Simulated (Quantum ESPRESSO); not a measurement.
# Angle-resolved view of the (111) face of fcc Al (6-atom slab), part 2 of 5

How far below the vacuum do the levels of the (111) face of fcc Al (6-atom slab) lie, and where along the normal do they sit?

Measurements to set the runs against:
- Work function, clean Al(111): 4.24 eV (quoted literature experimental value). Quoted in “Microstructure, Corrosion and Mechanical Properties of TiC Particles/Al-5Mg Composite Fillers for Tungsten Arc Welding of 5083 Aluminum Alloy”, 2019, pmc:6766326.

Quantum ESPRESSO 7.5; DFT, PBEsol, plane waves, ultrasoft GBRV pseudopotentials, scalar-relativistic.

So far. Step 2 (The crystal that the slab is cut from): The run ends at a pressure of -2.05 GPa.

### Step 3. Relaxation

System of this step: Al. The cell holds 6 atoms: 6 Al. Its edges and angles: a = 2.864 Å, b = 2.864 Å, c = 27.690 Å, α = 90.0°, β = 90.0°, γ = 60.0°. It derives from Al. How the cell was made: stoichiometric; both faces alike. Regions: L1, 1 atom (1 Al); L2, 1 atom (1 Al); L3, 1 atom (1 Al); mid, 1 atom (1 Al); rest, 2 atoms (2 Al). Vacuum lies along c.

Levels and vacuum steps follow bond lengths, so the atoms are relaxed first. 2 atoms are held to stand for the bulk.

Input file relax.in:

```
&control
  calculation = 'relax'
  prefix = 'pes'
  outdir = './tmp'
  pseudo_dir = './pp'
  tprnfor = .true.
  nstep = 45
  forc_conv_thr = 0.00117
/
&system
  ibrav = 0
  nat = 6
  ntyp = 1
  ecutwfc = 40.0
  ecutrho = 200.0
  occupations = 'smearing'
  nbnd = 17
  smearing = 'fd'
  degauss = 0.00367
/
&electrons
  conv_thr = 3.6e-08
  mixing_beta = 0.3
  electron_maxstep = 120
  mixing_mode = 'local-TF'
/
&ions
/
ATOMIC_SPECIES
Al 26.9815 al_pbesol_v1.uspp.F.UPF
CELL_PARAMETERS angstrom
 2.863506692 0.000000000 0.000000000
 1.431753346 2.479869539 0.000000000
 0.000000000 0.000000000 27.690217118
ATOMIC_POSITIONS crystal
Al 0.000000000 0.000000000 0.711089300
Al 0.333333333 0.333333333 0.626653580
Al 0.666666667 0.666666667 0.542217860 0 0 0
Al 0.000000000 0.000000000 0.457782140 0 0 0
Al 0.333333333 0.333333333 0.373346420
Al 0.666666667 0.666666667 0.288910700
K_POINTS automatic
12 12 1 0 0 0
```

Launch:

```
$ OMP_NUM_THREADS=1 mpirun -n 4 pw.x -nk 4 -in relax.in > relax.out
```

The program printed:

```text
[banner, memory and clock lines left out]
Program PWSCF v.7.5 starts

          URL

     Message from routine setup:
     using ibrav=0 with symmetry is DISCOURAGED, use correct ibrav instead

     G-vector sticks info

     bravais-lattice index     =            0
     lattice parameter (alat)  =       5.4112  a.u.
     unit-cell volume          =    1326.9361 (a.u.)^3
     number of atoms/cell      =            6
     number of atomic types    =            1
     number of electrons       =        18.00
     number of Kohn-Sham states=           17
     kinetic-energy cutoff     =      40.0000  Ry
     charge density cutoff     =     200.0000  Ry
     scf convergence threshold =      3.6E-08
     mixing beta               =       0.3000
     number of iterations used =            8  local-TF  mixing
     energy convergence thresh.=      1.0E-04
     force convergence thresh. =      1.2E-03
     Exchange-correlation= SLA  PW   PSX  PSC
                           (   1   4  10   8   0   0   0)
     nstep                     =           45

     celldm(1)=   5.411243  celldm(2)=   0.000000  celldm(3)=   0.000000
     celldm(4)=   0.000000  celldm(5)=   0.000000  celldm(6)=   0.000000

     crystal axes: (cart. coord. in units of alat)
               a(1) = (   1.000000   0.000000   0.000000 )
               a(2) = (   0.500000   0.866025   0.000000 )
               a(3) = (   0.000000   0.000000   9.670038 )

     reciprocal axes: (cart. coord. in units 2 pi/alat)
               b(1) = (  1.000000 -0.577350  0.000000 )
               b(2) = (  0.000000  1.154701  0.000000 )
               b(3) = (  0.000000  0.000000  0.103412 )

     PseudoPot. # 1 for Al read from file:
     ./pp/al_pbesol_v1.uspp.F.UPF
     Pseudo is Ultrasoft + core correction, Zval =  3.0
     Generated by new atomic code, or converted to UPF format
     Using radial grid of  893 points,  3 beta functions with:
                l(1) =   0
                l(2) =   1
                l(3) =   2
     Q(r) pseudized with  8 coefficients,  rinner =    0.900   0.900   0.900
                                                       0.900   0.900

     atomic species   valence    mass     pseudopotential
     Al                3.00    26.98150     Al( 1.00)

     12 Sym. Ops., with inversion, found ( 6 have fractional translation)

   Cartesian axes

     site n.     atom                  positions (alat units)
         1        Al     tau(   1) = (   0.0000000   0.0000000   6.8762602  )
         2        Al     tau(   2) = (   0.5000000   0.2886751   6.0597636  )
         3        Al     tau(   3) = (   1.0000000   0.5773503   5.2432670  )
         4        Al     tau(   4) = (   0.0000000   0.0000000   4.4267705  )
         5        Al     tau(   5) = (   0.5000000   0.2886751   3.6102739  )
         6        Al     tau(   6) = (   1.0000000   0.5773503   2.7937773  )

     number of k points=    19  Fermi-Dirac smearing, width (Ry)=  0.0037
                       cart. coord. in units 2pi/alat
        k(    1) = (   0.0000000   0.0000000   0.0000000), wk =   0.0138889
        k(    2) = (   0.0000000   0.0962250   0.0000000), wk =   0.0833333
        k(    3) = (   0.0000000   0.1924501   0.0000000), wk =   0.0833333
        k(    4) = (   0.0000000   0.2886751   0.0000000), wk =   0.0833333
        k(    5) = (   0.0000000   0.3849002   0.0000000), wk =   0.0833333
        k(    6) = (   0.0000000   0.4811252   0.0000000), wk =   0.0833333
        k(    7) = (   0.0000000  -0.5773503   0.0000000), wk =   0.0416667
        k(    8) = (   0.0833333   0.1443376   0.0000000), wk =   0.0833333
        k(    9) = (   0.0833333   0.2405626   0.0000000), wk =   0.1666667
        k(   10) = (   0.0833333   0.3367877   0.0000000), wk =   0.1666667
        k(   11) = (   0.0833333   0.4330127   0.0000000), wk =   0.1666667
        k(   12) = (   0.0833333  -0.6254628   0.0000000), wk =   0.1666667
        k(   13) = (   0.1666667   0.2886751   0.0000000), wk =   0.0833333
        k(   14) = (   0.1666667   0.3849002   0.0000000), wk =   0.1666667
        k(   15) = (   0.1666667  -0.6735753   0.0000000), wk =   0.1666667
        k(   16) = (   0.1666667  -0.5773503   0.0000000), wk =   0.0833333
        k(   17) = (   0.2500000  -0.7216878   0.0000000), wk =   0.0833333
        k(   18) = (   0.2500000  -0.6254628   0.0000000), wk =   0.1666667
        k(   19) = (   0.3333333  -0.5773503   0.0000000), wk =   0.0277778

     Dense  grid:    63319 G-vectors     FFT dimensions: (  27,  27, 240)

     Smooth grid:    45175 G-vectors     FFT dimensions: (  24,  24, 216)

     Initial potential from superposition of free atoms

     starting charge      17.9859, renormalised to      18.0000

     negative rho (up, down):  1.588E-04 0.000E+00
     Starting wfcs are   24 randomized atomic wfcs

     per-process dynamical memory:    50.6 Mb

     Self-consistent Calculation

     iteration #  1     ecut=    40.00 Ry     beta= 0.30
     Davidson diagonalization with overlap
     ethr =  1.00E-02,  avg # of iterations =  3.9

     negative rho (up, down):  1.139E-05 0.000E+00

     total energy              =     -39.95203821 Ry
     estimated scf accuracy    <       0.51906666 Ry

     iteration #  2     ecut=    40.00 Ry     beta= 0.30
     Davidson diagonalization with overlap
     ethr =  2.88E-03,  avg # of iterations =  1.2

     total energy              =     -39.90973469 Ry
     estimated scf accuracy    <       0.32853816 Ry

     iteration #  3     ecut=    40.00 Ry     beta= 0.30
     Davidson diagonalization with overlap
     ethr =  1.83E-03,  avg # of iterations =  2.1

     total energy              =     -39.92630505 Ry
     estimated scf accuracy    <       0.01185158 Ry

     iteration #  4     ecut=    40.00 Ry     beta= 0.30
     Davidson diagonalization with overlap
     ethr =  6.58E-05,  avg # of iterations =  5.7

     negative rho (up, down):  2.122E-04 0.000E+00

     total energy              =     -39.92499275 Ry
     estimated scf accuracy    <       0.01128241 Ry

     iteration #  5     ecut=    40.00 Ry     beta= 0.30
     Davidson diagonalization with overlap
     ethr =  6.27E-05,  avg # of iterations =  2.0

     negative rho (up, down):  6.054E-05 0.000E+00

     total energy              =     -39.92500152 Ry
     estimated scf accuracy    <       0.00461114 Ry

     iteration #  6     ecut=    40.00 Ry     beta= 0.30
     Davidson diagonalization with overlap
     ethr =  2.56E-05,  avg # of iterations =  2.5

     total energy              =     -39.92421629 Ry
     estimated scf accuracy    <       0.00314804 Ry

[...]
Energy error            =      4.1E-05 Ry
     Gradient error          =      2.1E-03 Ry/Bohr

     number of scf cycles    =  10
     number of bfgs steps    =   9

     energy             old  =     -39.9245619217 Ry
     energy             new  =     -39.9246030797 Ry

     CASE: energy            _new < energy            _old

     new trust radius        =       0.0220726035 bohr
     new conv_thr            =       0.0000000004 Ry

ATOMIC_POSITIONS (crystal)
Al              -0.0000000000        0.0000000000        0.7091423441
Al               0.3333333330        0.3333333330        0.6246296275
Al               0.6666666670        0.6666666670        0.5422178600    0   0   0
Al               0.0000000000        0.0000000000        0.4577821400    0   0   0
Al               0.3333333330        0.3333333330        0.3753703725
Al               0.6666666670        0.6666666670        0.2908576559

     XML data file
     NEW-OLD atomic charge density approx. for the potential

[...]
per-process dynamical memory:    61.6 Mb

     Self-consistent Calculation

[...]
End of self-consistent calculation

[...]
k = 0.2500-0.7217 0.0000 (  5667 PWs)   bands (ev):

[...]
k = 0.2500-0.6255 0.0000 (  5663 PWs)   bands (ev):

[...]
k = 0.3333-0.5774 0.0000 (  5634 PWs)   bands (ev):

[...]
the Fermi energy is     1.8526 ev

!    total energy              =     -39.92465744 Ry
[...]
smearing contrib. (-TS)   =      -0.00209666 Ry
     internal energy E=F+TS    =     -39.92256077 Ry

     The total energy is F=E-TS. E is the sum of the following terms:
     one-electron contribution =    -332.60260887 Ry
     hartree contribution      =     171.40759427 Ry
     xc contribution           =     -25.34750141 Ry
     ewald contribution        =     146.61995524 Ry

     convergence has been achieved in  10 iterations

[...]
Forces acting on atoms (cartesian axes, Ry/au):

     atom    1 type  1   force =     0.00000000    0.00000000   -0.00100790
     atom    2 type  1   force =     0.00000000   -0.00000000    0.00142613
     atom    3 type  1   force =     0.00000000    0.00000000   -0.00293999
     atom    4 type  1   force =     0.00000000   -0.00000000    0.00293999
     atom    5 type  1   force =    -0.00000000   -0.00000000   -0.00142613
     atom    6 type  1   force =    -0.00000000    0.00000000    0.00100790

     Total force =     0.002470     Total SCF correction =     0.000020
     Energy error            =      5.4E-05 Ry
     Gradient error          =      1.4E-03 Ry/Bohr

     number of scf cycles    =  11
     number of bfgs steps    =  10

     energy             old  =     -39.9246030797 Ry
     energy             new  =     -39.9246574382 Ry

     CASE: energy            _new < energy            _old

     new trust radius        =       0.0154368575 bohr
     new conv_thr            =       0.0000000004 Ry

ATOMIC_POSITIONS (crystal)
Al              -0.0000000000        0.0000000000        0.7088473361
Al               0.3333333330        0.3333333330        0.6246862853
Al               0.6666666670        0.6666666670        0.5422178600    0   0   0
Al               0.0000000000        0.0000000000        0.4577821400    0   0   0
Al               0.3333333330        0.3333333330        0.3753137147
Al               0.6666666670        0.6666666670        0.2911526639

     XML data file
     NEW-OLD atomic charge density approx. for the potential

[...]
per-process dynamical memory:    61.6 Mb

     Self-consistent Calculation

[...]
total energy              =     -39.92468258 Ry
     estimated scf accuracy    <       0.00004488 Ry

     iteration #  2     ecut=    40.00 Ry     beta= 0.30
     Davidson diagonalization with overlap
     ethr =  2.49E-07,  avg # of iterations =  1.0

     negative rho (up, down):  1.702E-04 0.000E+00

     total energy              =     -39.92467438 Ry
     estimated scf accuracy    <       0.00002749 Ry

     iteration #  3     ecut=    40.00 Ry     beta= 0.30
     Davidson diagonalization with overlap
     ethr =  1.53E-07,  avg # of iterations =  1.5

     negative rho (up, down):  1.694E-04 0.000E+00

     total energy              =     -39.92467869 Ry
     estimated scf accuracy    <       0.00000186 Ry

     iteration #  4     ecut=    40.00 Ry     beta= 0.30
     Davidson diagonalization with overlap
     ethr =  1.03E-08,  avg # of iterations =  1.7

     negative rho (up, down):  1.688E-04 0.000E+00

     total energy              =     -39.92467892 Ry
     estimated scf accuracy    <       0.00000028 Ry

     iteration #  5     ecut=    40.00 Ry     beta= 0.30
     Davidson diagonalization with overlap
     ethr =  1.55E-09,  avg # of iterations =  1.6

     negative rho (up, down):  1.687E-04 0.000E+00

     total energy              =     -39.92467898 Ry
     estimated scf accuracy    <       0.00000003 Ry

     iteration #  6     ecut=    40.00 Ry     beta= 0.30
     Davidson diagonalization with overlap
     ethr =  1.46E-10,  avg # of iterations =  1.5

     negative rho (up, down):  1.677E-04 0.000E+00

     total energy              =     -39.92467898 Ry
     estimated scf accuracy    <       0.00000003 Ry

     iteration #  7     ecut=    40.00 Ry     beta= 0.30
     Davidson diagonalization with overlap
     ethr =  1.46E-10,  avg # of iterations =  1.0

     negative rho (up, down):  1.670E-04 0.000E+00

     total energy              =     -39.92467898 Ry
     estimated scf accuracy    <          2.8E-09 Ry

     iteration #  8     ecut=    40.00 Ry     beta= 0.30
     Davidson diagonalization with overlap
     ethr =  1.54E-11,  avg # of iterations =  2.0

     negative rho (up, down):  1.655E-04 0.000E+00

     total energy              =     -39.92467898 Ry
     estimated scf accuracy    <          5.4E-10 Ry

     iteration #  9     ecut=    40.00 Ry     beta= 0.30
     Davidson diagonalization with overlap
     ethr =  3.02E-12,  avg # of iterations =  1.6

     negative rho (up, down):  1.650E-04 0.000E+00

     End of self-consistent calculation

[...]
k = 0.0000 0.3849 0.0000 (  5654 PWs)   bands (ev):

[...]
k = 0.0000 0.4811 0.0000 (  5626 PWs)   bands (ev):

[...]
k = 0.0000-0.5774 0.0000 (  5600 PWs)   bands (ev):

[...]
k = 0.0833 0.1443 0.0000 (  5725 PWs)   bands (ev):

[...]
k = 0.0833 0.2406 0.0000 (  5699 PWs)   bands (ev):

[...]
7.6373

          k = 0.0833 0.3368 0.0000 (  5677 PWs)   bands (ev):

[...]
6.8997

          k = 0.0833 0.4330 0.0000 (  5646 PWs)   bands (ev):

[...]
6.4734

          k = 0.0833-0.6255 0.0000 (  5622 PWs)   bands (ev):

[...]
6.1511

          k = 0.1667 0.2887 0.0000 (  5677 PWs)   bands (ev):

    -7.0720  -6.5780  -5.7080  -4.6511  -3.2191  -1.4978   0.1279   2.1885
     3.8607   4.3798   4.7825   4.9949   5.0510   5.6970   5.7844   6.4058
     6.5214

          k = 0.1667 0.3849 0.0000 (  5660 PWs)   bands (ev):

    -5.9213  -5.4310  -4.5670  -3.5199  -2.1042  -0.4228   1.1227   1.7419
     2.2740   3.0834   3.2316   3.7636   4.0391   4.3097   4.9089   5.4009
     5.7874

          k = 0.1667-0.6736 0.0000 (  5658 PWs)   bands (ev):

    -4.4551  -3.9705  -3.1170  -2.0911  -0.7952  -0.5695  -0.2040   0.6178
     1.2704   1.8317   2.6124   2.9832   3.2393   3.6406   4.4268   5.0536
     5.1834

          k = 0.1667-0.5774 0.0000 (  5654 PWs)   bands (ev):

    -2.6913  -2.6844  -2.2508  -2.1715  -1.4470  -1.3175  -0.6199  -0.0766
     1.0452   1.3188   2.6232   2.6529   3.0391   3.7375   4.3613   4.4907
     4.6864

          k = 0.2500-0.7217 0.0000 (  5667 PWs)   bands (ev):

    -4.6171  -4.1317
```

The job ended after 74 s (4 MPI ranks of Intel Xeon 6975P-C (Granite Rapids), shared host; 4.9 min of CPU time).

The steps of the relaxation:

| step | energy less that of the first step (eV) | largest force (eV/Å) |
| --- | --- | --- |
| 1 | 0.0000 | 0.1186 |
| 2 | -0.0006 | 0.1091 |
| 3 | -0.0013 | 0.0983 |
| 4 | -0.0021 | 0.0830 |
| 5 | -0.0033 | 0.0606 |
| 6 | -0.0047 | 0.0631 |
| 7 | -0.0060 | 0.0709 |
| 8 | -0.0065 | 0.0711 |
| 9 | -0.0069 | 0.0673 |
| 10 | -0.0075 | 0.0738 |
| 11 | -0.0082 | 0.0756 |
| 12 | -0.0085 | 0.0690 |

The atoms that moved most (Å):

| atom | dx | dy | dz | length |
| --- | --- | --- | --- | --- |
| Al6 | 0.000 | 0.000 | 0.062 | 0.062 |
| Al1 | 0.000 | 0.000 | -0.062 | 0.062 |
| Al2 | 0.000 | 0.000 | -0.054 | 0.054 |
| Al5 | 0.000 | 0.000 | 0.054 | 0.054 |

Final coordinates:

```xyz
6
Lattice="2.8635 0.0000 0.0000 1.4318 2.4799 0.0000 0.0000 0.0000 27.6902" Properties=species:S:1:pos:R:3
Al    0.0000    0.0000   19.6281
Al    1.4318    0.8266   17.2977
Al    2.8635    1.6532   15.0141
Al    0.0000    0.0000   12.6761
Al    1.4318    0.8266   10.3925
Al    2.8635    1.6532    8.0621
```

This step gave:

* free energy: -543.2029 eV
* Fermi energy: 1.847 eV

The relaxation ends 1.4 meV an atom lower, with a reported largest force of 0.069 eV/Å.

(Part 2 of 5 ends here.)

[Logs are printed without paths, hosts, clocks, repeated set-up lines and the standing remarks that a program may print on its own settings, such as how far it seeks lower states.]

[Hosts, paths, dates, database ids (printed as entryN), source tags and the programs' standing remarks are cut or masked in the printed files.]

[Maps of the electrostatic potential energy from the unnamed code leave out the sawtooth potential of an applied field or a dipole correction, so their vacuum need not be flat; work functions include it.]
